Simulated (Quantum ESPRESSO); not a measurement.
# Near-edge structure at the N K edge of WN2 (R-3m), part 3 of 4

Aim: the near-edge shape at the N K edge of WN2 (R-3m), and what the core hole does to it.

Quantum ESPRESSO 7.5; X-ray absorption near-edge structure, plane-wave PAW PBE, one-electron final states by a Lanczos continued fraction.

So far. Step 2 (The field without a hole): The mesh shows no gap, so the system is treated as a metal and the core electron is put at the Fermi level (neutral cell). Step 3 (Spectrum without a core hole, N atom 2): Main maxima below 24 eV (height): 1.2 eV (1.77), 3.8 eV (2.60), 5.1 eV (2.65), 5.8 eV (2.78), 13.6 eV (0.67) and 19.5 eV (0.63). A K edge sees empty p states on the absorber.

### Step 8. Spectrum with XCH, N atom 2

The Lanczos recursion gives the spectrum without computing empty bands; each polarisation needs a run of its own on the full k mesh. xe0 is set between filled and empty states, and states below it are cut, here at the Fermi level, which holds the excited electron. The file of filecore holds the core orbital, taken from the hole-free data set.

Input file xspectra.in:

```
&input_xspectra
   calculation='xanes_dipole', edge='K'
   prefix='x', outdir='tmp', xiabs=2, xe0=11.7841
   xonly_plot=.false., x_save_file='xanes.sav'
   xniter=3000, xcheck_conv=20, xerror=0.005
   xcoordcrys=.false., xepsilon(1)=1, xepsilon(2)=0, xepsilon(3)=0
/
&plot
   xnepoint=413, xemin=-10, xemax=45, terminator=.true., cut_occ_states=.true.
   xgamma=0.4
/
&pseudos
   filecore='../N.wfc'
/
&cut_occ
   cut_desmooth=0.1, cut_stepl=0.05, cut_stepu=0.05, cut_ierror=1e-5
/
7 7 7 0 0 0
```

xspectra_1.in, as its differences from xspectra.in of step 8:

```diff
@@ -5,3 +5,3 @@
    xniter=3000, xcheck_conv=20, xerror=0.005
-   xcoordcrys=.false., xepsilon(1)=1, xepsilon(2)=0, xepsilon(3)=0
+   xcoordcrys=.false., xepsilon(1)=0, xepsilon(2)=0, xepsilon(3)=1
 /
```

Command:

```console
OMP_NUM_THREADS=1 mpirun --oversubscribe --bind-to none -np 4 xspectra.x -nk 4 -in xspectra.in > xspectra.out
```

The log of the run:

```text
     [... banner and references ...]
Reading input_file

     calculation: xanes_dipole

     xepsilon  [cartesian coordinates]:   1.000000   0.000000   0.000000

     xonly_plot: FALSE
        => complete calculation: Lanczos + spectrum plot

     filecore (core-wavefunction file): ../N.wfc

     main plot parameters:
        cut_occ_states: TRUE
        gamma_mode:  constant
        -> using xgamma [eV]:  0.40
        xemin [eV]: -10.00
        xemax [eV]:  45.00
        xnepoint:  413
        xe0 [eV]:  11.784100 (energy zero read in input file)

     WARNING: variable ef_r is obsolete

                      Reading SCF save directory: x.save

     tmp/x.save/

     Exchange-correlation= PBE
                           (   1   4   3   4   0   0   0)

     G-vector sticks info

                           Getting the Fermi energy

     From SCF save directory:
        ehomo [eV]:   12.1467 (highest occupied level)
        elumo [eV]:   12.1650 (lowest occupied level)
        ef    [eV]:   12.1467

     -> ef (in eV) will be written in x_save_file

                           Energy zero of the spectrum

     -> ef will NOT be used as energy zero of the spectrum
       (because xe0 read in input file)

     G-vector sticks info

     bravais-lattice index     =            0
     lattice parameter (alat)  =      10.9226  a.u.
     unit-cell volume          =    1067.3467 (a.u.)^3
     number of atoms/cell      =           12
     number of atomic types    =            3
     number of electrons       =        97.00
     number of Kohn-Sham states=           60
     kinetic-energy cutoff     =      50.0000  Ry
     charge density cutoff     =     530.0000  Ry
     Exchange-correlation= PBE
                           (   1   4   3   4   0   0   0)

     celldm(1)=  10.922617  celldm(2)=   0.000000  celldm(3)=   0.000000
     celldm(4)=   0.000000  celldm(5)=   0.000000  celldm(6)=   0.000000

     crystal axes: (cart. coord. in units of alat)
               a(1) = (   1.000000   0.000000   0.000000 )
               a(2) = (   0.500000  -0.866025   0.000000 )
               a(3) = (   0.500000   0.288675  -0.945790 )

     reciprocal axes: (cart. coord. in units 2 pi/alat)
               b(1) = (  1.000000  0.577350  0.704878 )
               b(2) = (  0.000000 -1.154701 -0.352439 )
               b(3) = (  0.000000  0.000000 -1.057317 )

     ../pp/W.pbe-spn-kjpaw.UPF
     Pseudo is Projector augmented-wave + core cor, Zval = 14.0
     Shape of augmentation charge: PSQ
     Using radial grid of 1273 points,  6 beta functions with:
                l(1) =   0
                l(2) =   0
                l(3) =   1
                l(4) =   1
                l(5) =   2
[...]
Q(r) pseudized with 0 coefficients

     ../pp/N.pbe-n-kjpaw-1sch.UPF
     Pseudo is Projector augmented-wave + core cor, Zval =  6.0
     Shape of augmentation charge: PSQ
     Using radial grid of 1085 points,  4 beta functions with:
[...]
Q(r) pseudized with 0 coefficients

     ../pp/N.pbe-n-kjpaw.UPF
     Pseudo is Projector augmented-wave + core cor, Zval =  5.0
     Shape of augmentation charge: PSQ
     Using radial grid of 1085 points,  4 beta functions with:
[...]
l(2) =   0
                l(3) =   1
                l(4) =   1
     Q(r) pseudized with 0 coefficients

     atomic species   valence    mass     pseudopotential
     W                14.00     1.00000     W ( 1.00)
     N0                6.00     1.00000     N ( 1.00)
     N                 5.00     1.00000     N ( 1.00)

      6 Sym. Ops. (no inversion) found

   Cartesian axes

     site n.     atom                  positions (alat units)
         1        W      tau(   1) = (   0.0000000   0.0000000   0.0000000  )
         2        W      tau(   2) = (   0.2500000  -0.4330127   0.0000000  )
         3        W      tau(   3) = (   0.5000000   0.0000000   0.0000000  )
         4        W      tau(   4) = (   0.7500000  -0.4330127   0.0000000  )
[...]
9        N      tau(   9) = (   1.0000000  -0.5773503  -0.4435755  )
        10        N      tau(  10) = (   0.7500000  -0.1443376  -0.4435755  )
        11        N      tau(  11) = (   1.5000000  -0.5773503  -0.4435755  )
        12        N      tau(  12) = (   1.2500000  -0.1443376  -0.4435755  )

     number of k points=   343  Marzari-Vanderbilt smearing, width (Ry)=  0.0150

     Number of k-points >= 100: set verbosity='high' to print them.

     Dense  grid:   219903 G-vectors     FFT dimensions: (  81,  81,  90)

     Smooth grid:    51011 G-vectors     FFT dimensions: (  50,  50,  60)

     The potential is recalculated from file :
     tmp/x.save/charge-density

     Starting wfcs are   84 atomic wfcs
     Checking if some PAW data can be deallocated...

               Reading core wavefunction file for the absorbing atom

     ../N.wfc successfully read

                              Attributing the PAW radii
                     for the absorbing atom [units: Bohr radius]

        PAW proj 1: r_paw(l= 0)= 1.95  (1.5*r_cut)
        PAW proj 2: r_paw(l= 0)= 1.95  (1.5*r_cut)
        PAW proj 3: r_paw(l= 1)= 2.03  (1.5*r_cut)
        PAW proj 4: r_paw(l= 1)= 2.03  (1.5*r_cut)

        NB: The calculation will not necessary use all these r_paw values.
            - For a edge in the electric-dipole approximation,
              only the r_paw(l=1) values are used.
            - For a K edge in the electric-quadrupole approximation,
              only the r_paw(l=2) values are used.

            - For a L2 or L3 edge in the electric-quadrupole approximation,

              all projectors (s, p and d) are used.

                          Starting XANES calculation
                     in the electric dipole approximation

     Method of calculation based on the Lanczos recursion algorithm
        - STEP 1: Construction of a kpoint-dependent Lanczos basis,
          in which the Hamiltonian is tridiagonal (each 'iter'
          corresponds to the calculation of one more Lanczos vector)
        - STEP 2: Calculation of the cross-section as a continued fraction
          averaged over the k-points.

     ... Begin STEP 1 ...

        Radial transition matrix element(s) used in the calculation of the
        initial vector of the Lanczos basis (|tilde{phi}_abs> normalized)
        | For PAW proj. (l=1) #1: radial matrix element =   0.182641944
        | For PAW proj. (l=1) #2: radial matrix element =   0.220604813

NB: the    86 k-point are not all listed below because npool=  4
        |-------------------------------------------------------------
        ! k-point #     1:  ( 0.0000,  0.0000,  0.0000),  0.0058,   1
        |-------------------------------------------------------------
 okvan= T
        |   Norm of the initial Lanczos vector: 0.14628253E+00
        |   Estimated error at iter     20:   1.00717963
        |   Estimated error at iter     40:   0.64560978
        |   Estimated error at iter     60:   0.36471077
        |   Estimated error at iter     80:   0.42609918
        |   Estimated error at iter    100:   0.13651972
[...]
!   => CONVERGED at iter    280 with error=  0.00344175
        |-------------------------------------------------------------
        ! k-point #     2:  ( 0.0000,  0.0000, -0.1510),  0.0058,   1
        |-------------------------------------------------------------
 okvan= T
        |   Norm of the initial Lanczos vector: 0.14628802E+00
[...]
!   => CONVERGED at iter    320 with error=  0.00359515
        |-------------------------------------------------------------
     [... 83 further k-points ...]
        ! k-point #    86:  ( 0.1429, -0.7423, -0.3021),  0.0058,   1
        |-------------------------------------------------------------
 okvan= T
        |   Norm of the initial Lanczos vector: 0.14628598E+00
[...]
|   Estimated error at iter    500:   0.00986901
        |   Estimated error at iter    520:   0.01018464
        |   Estimated error at iter    540:   0.00606560
        !   => CONVERGED at iter    560 with error=  0.00391502

     Results of STEP 1 successfully written in x_save_file
     x_save_file name:
     ->  xanes.sav
     x_save_file version:  2

     ... End STEP 1 ...

     ... Begin STEP 2 ...

     The spectrum is calculated using the following parameters:
        xe0 [eV]:   11.7841
        the occupied states are elimintate from the spectrum
        xemin [eV]: -10.00
        xemax [eV]:  45.00
        xnepoint:  413
        constant broadening parameter [eV]:    0.400
        Core level energy [eV]:  -409.9
         (from electron binding energy of neutral atoms in X-ray data booklet)

     Cross-section successfully written in xanes.dat

     ... End STEP 2 ...

                                END JOB XSpectra
```

It took 8.6 min on 4 MPI ranks of Intel Xeon Platinum 8488C (Sapphire Rapids), shared host; peak memory 0.3 GiB; 35 min of CPU time.

The N K spectrum, N atom 2, excited-electron core hole (neutral cell) (energy from the energy zero of the input (xe0, at the border of filled and empty states); intensity scaled to a mean of 1 over the first 20 eV; the points at xe0, where the cut of filled states can leave a spike, are interpolated; polarised curves are means over the symmetry-equivalent atoms):

| E (eV) | isotropic | ε ⊥ c | ε ∥ c |
| --- | --- | --- | --- |
| -2.0 | 0.14 | 0.16 | 0.10 |
| -1.4 | 0.21 | 0.23 | 0.17 |
| -0.8 | 0.37 | 0.39 | 0.33 |
| -0.2 | 1.01 | 1.00 | 1.04 |
| 0.4 | 2.12 | 2.08 | 2.20 |
| 1.0 | 2.46 | 2.65 | 2.08 |
| 1.6 | 2.72 | 3.30 | 1.58 |
| 2.2 | 3.75 | 5.07 | 1.12 |
| 2.8 | 3.67 | 5.12 | 0.76 |
| 3.4 | 2.15 | 2.91 | 0.63 |
| 4.0 | 2.20 | 3.00 | 0.58 |
| 4.6 | 1.90 | 2.58 | 0.56 |
| 5.2 | 1.27 | 1.65 | 0.50 |
| 5.8 | 1.15 | 1.51 | 0.42 |
| 6.4 | 0.63 | 0.76 | 0.35 |
| 7.0 | 0.40 | 0.41 | 0.38 |
| 7.6 | 0.36 | 0.33 | 0.42 |
| 8.2 | 0.37 | 0.31 | 0.50 |
| 8.8 | 0.34 | 0.27 | 0.49 |
| 9.4 | 0.28 | 0.22 | 0.41 |
| 10.0 | 0.27 | 0.23 | 0.34 |
| 10.6 | 0.24 | 0.21 | 0.29 |
| 11.2 | 0.25 | 0.26 | 0.24 |
| 11.8 | 0.31 | 0.35 | 0.23 |
| 12.4 | 0.41 | 0.49 | 0.26 |
| 13.0 | 0.63 | 0.76 | 0.38 |
| 13.6 | 0.65 | 0.73 | 0.50 |
| 14.2 | 0.55 | 0.58 | 0.48 |
| 14.8 | 0.44 | 0.43 | 0.48 |
| 15.4 | 0.35 | 0.30 | 0.45 |
| 16.0 | 0.32 | 0.23 | 0.50 |
| 16.6 | 0.37 | 0.18 | 0.75 |
| 17.2 | 0.48 | 0.18 | 1.08 |
| 17.8 | 0.37 | 0.17 | 0.76 |
| 18.4 | 0.38 | 0.21 | 0.73 |
| 19.0 | 0.56 | 0.32 | 1.04 |
| 19.6 | 0.64 | 0.39 | 1.16 |
| 20.2 | 0.40 | 0.30 | 0.60 |
| 20.8 | 0.35 | 0.27 | 0.51 |
| 21.4 | 0.41 | 0.26 | 0.72 |
| 22.0 | 0.44 | 0.24 | 0.84 |
| 22.6 | 0.41 | 0.28 | 0.67 |
| 23.2 | 0.44 | 0.37 | 0.57 |
| 23.8 | 0.36 | 0.30 | 0.49 |
| 24.4 | 0.31 | 0.24 | 0.45 |
| 25.0 | 0.34 | 0.24 | 0.54 |
| 25.6 | 0.35 | 0.26 | 0.54 |
| 26.2 | 0.35 | 0.27 | 0.50 |
| 26.8 | 0.35 | 0.33 | 0.41 |
| 27.4 | 0.41 | 0.42 | 0.39 |
| 28.0 | 0.46 | 0.48 | 0.41 |
| 28.6 | 0.49 | 0.52 | 0.42 |
| 29.2 | 0.57 | 0.62 | 0.47 |
| 29.8 | 0.58 | 0.62 | 0.49 |
| 30.4 | 0.51 | 0.56 | 0.41 |
| 31.0 | 0.50 | 0.56 | 0.37 |
| 31.6 | 0.52 | 0.58 | 0.40 |

Main maxima below 24 eV (height): 2.4 eV (4.00), 4.2 eV (2.22), 13.4 eV (0.66), 17.2 eV (0.48), 19.4 eV (0.67) and 22.0 eV (0.44). 

The total-energy difference is 405.70 eV. One term is added: -7.82 eV, since the hole is spin-paired here and a spin-polarised one costs that much less in the free atom (computed apart). The photon energy is then 397.88 eV. The functional leaves an error of a few eV in such absolute values.

### Step 9. Another broadening

The final state's lifetime shortens with energy, so measured features broaden above the edge; the saved Lanczos coefficients are redrawn with a width that grows.

Input file xspectra_plot.in:

```
&input_xspectra
   calculation='xanes_dipole', edge='K'
   prefix='x', outdir='tmp', xiabs=2, xe0=11.7841
   xonly_plot=.true., x_save_file='xanes.sav'
   xniter=3000, xcheck_conv=20, xerror=0.005
   xcoordcrys=.false., xepsilon(1)=1, xepsilon(2)=0, xepsilon(3)=0
/
&plot
   xnepoint=413, xemin=-10, xemax=45, terminator=.true., cut_occ_states=.true.
   gamma_mode='variable', gamma_energy(1)=4, gamma_energy(2)=25, gamma_value(1)=0.3, gamma_value(2)=2.5
/
&pseudos
   filecore='../N.wfc'
/
&cut_occ
   cut_desmooth=0.1, cut_stepl=0.05, cut_stepu=0.05, cut_ierror=1e-5
/
7 7 7 0 0 0
```

Command:

```console
OMP_NUM_THREADS=1 xspectra.x -in xspectra_plot.in > xspectra_plot.out
```

The log of the run:

```text
     [... banner and references ...]
Reading input_file
     -------------------------------------------------------------------------

     calculation: xanes_dipole

     xonly_plot: TRUE
        => only the spectrum plot

     main plot parameters:
        cut_occ_states: TRUE
        gamma_mode:  variable
        -> first, constant up to point ( 4.00, 0.30) [eV]
        -> then, linear up to point (25.00, 2.50) [eV]
        -> finally, constant up to xemax
        xemin [eV]: -10.00
        xemax [eV]:  45.00
        xnepoint:  413
[...]
xemin [eV]: -10.00
        xemax [eV]:  45.00
        xnepoint:  413
        energy-dependent broadening parameter:
         -> first, constant up to point ( 4.00, 0.30) [eV]
         -> then, linear up to point (25.00, 2.50) [eV]
         -> finally, constant up to xemax
        Core level energy [eV]:  -409.9
         (from electron binding energy of neutral atoms in X-ray data booklet)

     Cross-section successfully written in xanes.dat

     -------------------------------------------------------------------------
                                END JOB XSpectra
     -------------------------------------------------------------------------
[key lines of the parts left out:]
Fermi level [eV]:  12.1467
```

Wall time 10 s (1 MPI rank); peak memory 0.05 GiB.

With a Lorentzian half width 0.3 eV up to 4 eV, rising linearly to 2.5 eV at 25 eV, the maxima are 0.8 eV (2.51), 2.4 eV (4.25), 4.2 eV (2.24) and 13.5 eV (0.50).

### Step 10. Another broadening

The saved Lanczos coefficients are redrawn with another constant width, to see how the features depend on it.

xspectra_plot.in: that of step 9 with these lines changed.

```diff
@@ -9,3 +9,3 @@
    xnepoint=413, xemin=-10, xemax=45, terminator=.true., cut_occ_states=.true.
-   gamma_mode='variable', gamma_energy(1)=4, gamma_energy(2)=25, gamma_value(1)=0.3, gamma_value(2)=2.5
+   xgamma=0.15
 /
```

The log of the run:

```text
     [... banner and references ...]
Reading input_file
     -------------------------------------------------------------------------

     calculation: xanes_dipole

     xonly_plot: TRUE
        => only the spectrum plot

     main plot parameters:
        cut_occ_states: TRUE
        gamma_mode:  constant
        -> using xgamma [eV]:  0.15
        xemin [eV]: -10.00
        xemax [eV]:  45.00
        xnepoint:  413
        xe0 [eV]:  11.784100 (energy zero read in input file)

     WARNING: variable ef_r is obsolete

[...]
Using the following parameters:
        xe0 [eV]:   11.7841
        the occupied states are elimintate from the spectrum
        xemin [eV]: -10.00
        xemax [eV]:  45.00
        xnepoint:  413
        constant broadening parameter [eV]:    0.150
        Core level energy [eV]:  -409.9
         (from electron binding energy of neutral atoms in X-ray data booklet)

     Cross-section successfully written in xanes.dat

     -------------------------------------------------------------------------
                                END JOB XSpectra
     -------------------------------------------------------------------------
[key lines of the parts left out:]
Fermi level [eV]:  12.1467
```

Wall time 10 s (1 MPI rank); peak memory 0.05 GiB.

With a Lorentzian half width 0.15 eV, the maxima are 0.7 eV (2.85), 2.4 eV (5.18), 2.8 eV (4.46), 4.0 eV (2.61), 4.4 eV (2.67) and 5.6 eV (1.36).

### Step 11. Spectrum with XCH, other settings, N atom 2

Another set-up is tried: k mesh from sound to 1×1×1.

xspectra.in: that of step 8 with these lines changed.

```diff
@@ -17,2 +17,2 @@
 /
-7 7 7 0 0 0
+1 1 1 0 0 0
```

Command:

```console
OMP_NUM_THREADS=1 mpirun --oversubscribe --bind-to none -np 4 xspectra.x -in xspectra.in > xspectra.out
```

The log of the run:

```text
     [... banner and references ...]
Reading input_file

     calculation: xanes_dipole

     xepsilon  [cartesian coordinates]:   1.000000   0.000000   0.000000

     xonly_plot: FALSE
        => complete calculation: Lanczos + spectrum plot

     filecore (core-wavefunction file): ../N.wfc

     main plot parameters:
        cut_occ_states: TRUE
        gamma_mode:  constant
        -> using xgamma [eV]:  0.40
        xemin [eV]: -10.00
        xemax [eV]:  45.00
        xnepoint:  413
        xe0 [eV]:  11.784100 (energy zero read in input file)

[...]
Results of STEP 1 successfully written in x_save_file
     x_save_file name:
     ->  xanes.sav
     x_save_file version:  2

     ... End STEP 1 ...

     ... Begin STEP 2 ...

     The spectrum is calculated using the following parameters:
        xe0 [eV]:   11.7841
        the occupied states are elimintate from the spectrum
        xemin [eV]: -10.00
        xemax [eV]:  45.00
        xnepoint:  413
        constant broadening parameter [eV]:    0.400
        Core level energy [eV]:  -409.9
         (from electron binding energy of neutral atoms in X-ray data booklet)

     Cross-section successfully written in xanes.dat

     ... End STEP 2 ...

                                END JOB XSpectra
```

Wall time 7.6 s (4 MPI ranks); peak memory 0.25 GiB; 29 s of CPU time.

The run finished. A setting was moved off its sound value on purpose, so it serves as a test and not as the result.

The fault put into the input: the spectrum is summed over the zone centre alone.

The scaled spectrum changes by 69 % r.m.s. Another feature, at 4.7 eV (6.29), becomes the highest below 16 eV; the one at 2.4 eV (4.00) is now at 1.7 eV (5.10).

| E (eV) | first run | this run |
| --- | --- | --- |
| -2.0 | 0.14 | 0.10 |
| -0.5 | 0.55 | 0.26 |
| 1.0 | 2.46 | 2.18 |
| 2.5 | 3.98 | 1.76 |
| 4.0 | 2.20 | 2.00 |
| 5.5 | 1.23 | 1.65 |
| 7.0 | 0.40 | 0.41 |
| 8.5 | 0.36 | 0.27 |
| 10.0 | 0.27 | 0.09 |
| 11.5 | 0.26 | 0.10 |
| 13.0 | 0.63 | 0.65 |
| 14.5 | 0.50 | 0.24 |
| 16.0 | 0.32 | 0.14 |
| 17.5 | 0.43 | 0.77 |
| 19.0 | 0.56 | 0.60 |
| 20.5 | 0.36 | 0.30 |
| 22.0 | 0.44 | 0.41 |
| 23.5 | 0.41 | 0.75 |
| 25.0 | 0.34 | 0.12 |
| 26.5 | 0.35 | 0.09 |
| 28.0 | 0.46 | 0.55 |
| 29.5 | 0.58 | 0.20 |
| 31.0 | 0.50 | 0.38 |

[end of part 3 of 4]

[Banner, clock and machine lines of the logs are left out without a mark of their own.]

[Logs are printed without paths, hosts, clocks, repeated set-up lines and the standing remarks that a program may print on its own settings, such as how far it seeks lower states.]

[Hosts, paths, dates, database ids (printed as entryN), source tags and the programs' standing remarks are cut or masked in the printed files.]

[Lists of maxima count a maximum above −3 eV only where it reaches 4 % of the highest in the window and stands out from its surroundings by 2 % of it (1.5 % where it reaches 55 %); shoulders and weaker maxima are passed over, and of the rest the first, up to two pre-edge ones and the few strongest are named.]
